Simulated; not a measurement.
**Lattice dynamics of Hf (Im-3m, 1 atom in the cell)**

Symmetry: Im-3m, No. 229, cubic system. The conventional cell has a = 3.429 Å, b = 3.429 Å, c = 3.429 Å, α = 90.00°, β = 90.00°, γ = 90.00°. Hf has 8 Hf at 2.97 Å nearest.

```xyz
1
Lattice="-1.7145 1.7145 1.7145 1.7145 -1.7145 1.7145 1.7145 1.7145 -1.7145" Properties=species:S:1:pos:R:3 pbc="T T T"
Hf    0.0000    0.0000    0.0000
```

```yaml
method: DFT LDA, scalar-relativistic, plane waves, norm-conserving pseudopotentials
program: unnamed code
settings_of_one_run: cutoff 789.13 eV, 16×16×16 k-mesh, 4×4×4 q-mesh, Methfessel-Paxton occupations, smearing width 0.15 eV
cost: 4 runs, 5.1 min in all on 4 threads of Arm Neoverse N1, shared host (the runs of this entry)
notes: This is not the structure that Hf takes at ambient pressure and room temperature (hexagonal, No. 194); it is a model or a phase of other conditions. The program’s warnings: eigensolver not converged and vibrations at or below zero. With no gap, or one that is small against the smearing, the frequencies hang on the k mesh and the smearing, most of all near Kohn anomalies. Spin-orbit coupling is left out, which can matter for the heavy elements here. A phonon run warned that its eigensolver left some bands unconverged in a pass. These are harmonic frequencies at zero temperature: anharmonic shifts, linewidths and thermal expansion are left out.
space_group_after_relaxation_within_0p01_a: Im-3m
volume_per_atom: 20.2 Å³
electronic_character: no gap on this mesh
lowest_mode_on_the_q_mesh_acoustic_modes_at_gamma_apart: -85.2 cm⁻¹
highest_frequency_on_the_path_or_at_a_solved_wavevector: 141 cm⁻¹
imaginary_modes_on_the_4x4x4_q_mesh: yes
```

Modes are clearly imaginary (beyond 10i cm⁻¹) at 4 of the 8 irreducible wavevectors, most at q = (0, 0, -0.5) (85.2i cm⁻¹), so this structure is not a minimum of the energy. With no gap, or one that is small against the smearing, the frequencies hang on the k mesh and the smearing, most of all near Kohn anomalies.

[Logs are printed without paths, hosts, clocks, repeated set-up lines and the standing remarks that a program may print on its own settings, such as how far it seeks lower states.]

[Hosts, paths, dates, database ids (printed as entryN), source tags and the programs' standing remarks are cut or masked in the printed files.]
